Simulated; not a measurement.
# From spin parameters to the magnetic ion

A crystal has the composition MBO3, where M is a 3d element. A calculation (PBE+U, spin-orbit coupling in second variation) gives:

* S: 5/2
* g, averaged over the cell's ions: ⊥ 2.0097, ∥ 2.0092
* D, with anisotropic exchange: +0.0511 cm⁻¹ (+1.53 GHz)
* moment in its sphere: 3.95 μB

**Question.** Which ion is it, and why?

The crystal is FeBO3, space group R-3c. The spin sits on Fe, with 6 O at 2.03 Å round it. With the usual charges of the other elements M must be +3. The high-spin ion of that charge with S = 5/2 in this row is Fe³⁺ high-spin d⁵. Low-spin ions are left aside. The shift from the free-electron value is small, as for a half-filled shell without orbital momentum.

Measured cost: 93 s on 2 threads of Arm Neoverse V2, shared host (SCF, magnetic anisotropy and fields at the nuclei, PBE+U, spin-polarised, FeBO3, 10 atoms, k-mesh 5×5×5, cutoff 420 eV).

[Hosts, paths, dates, database ids (printed as entryN), source tags and the programs' standing remarks are cut or masked in the printed files.]
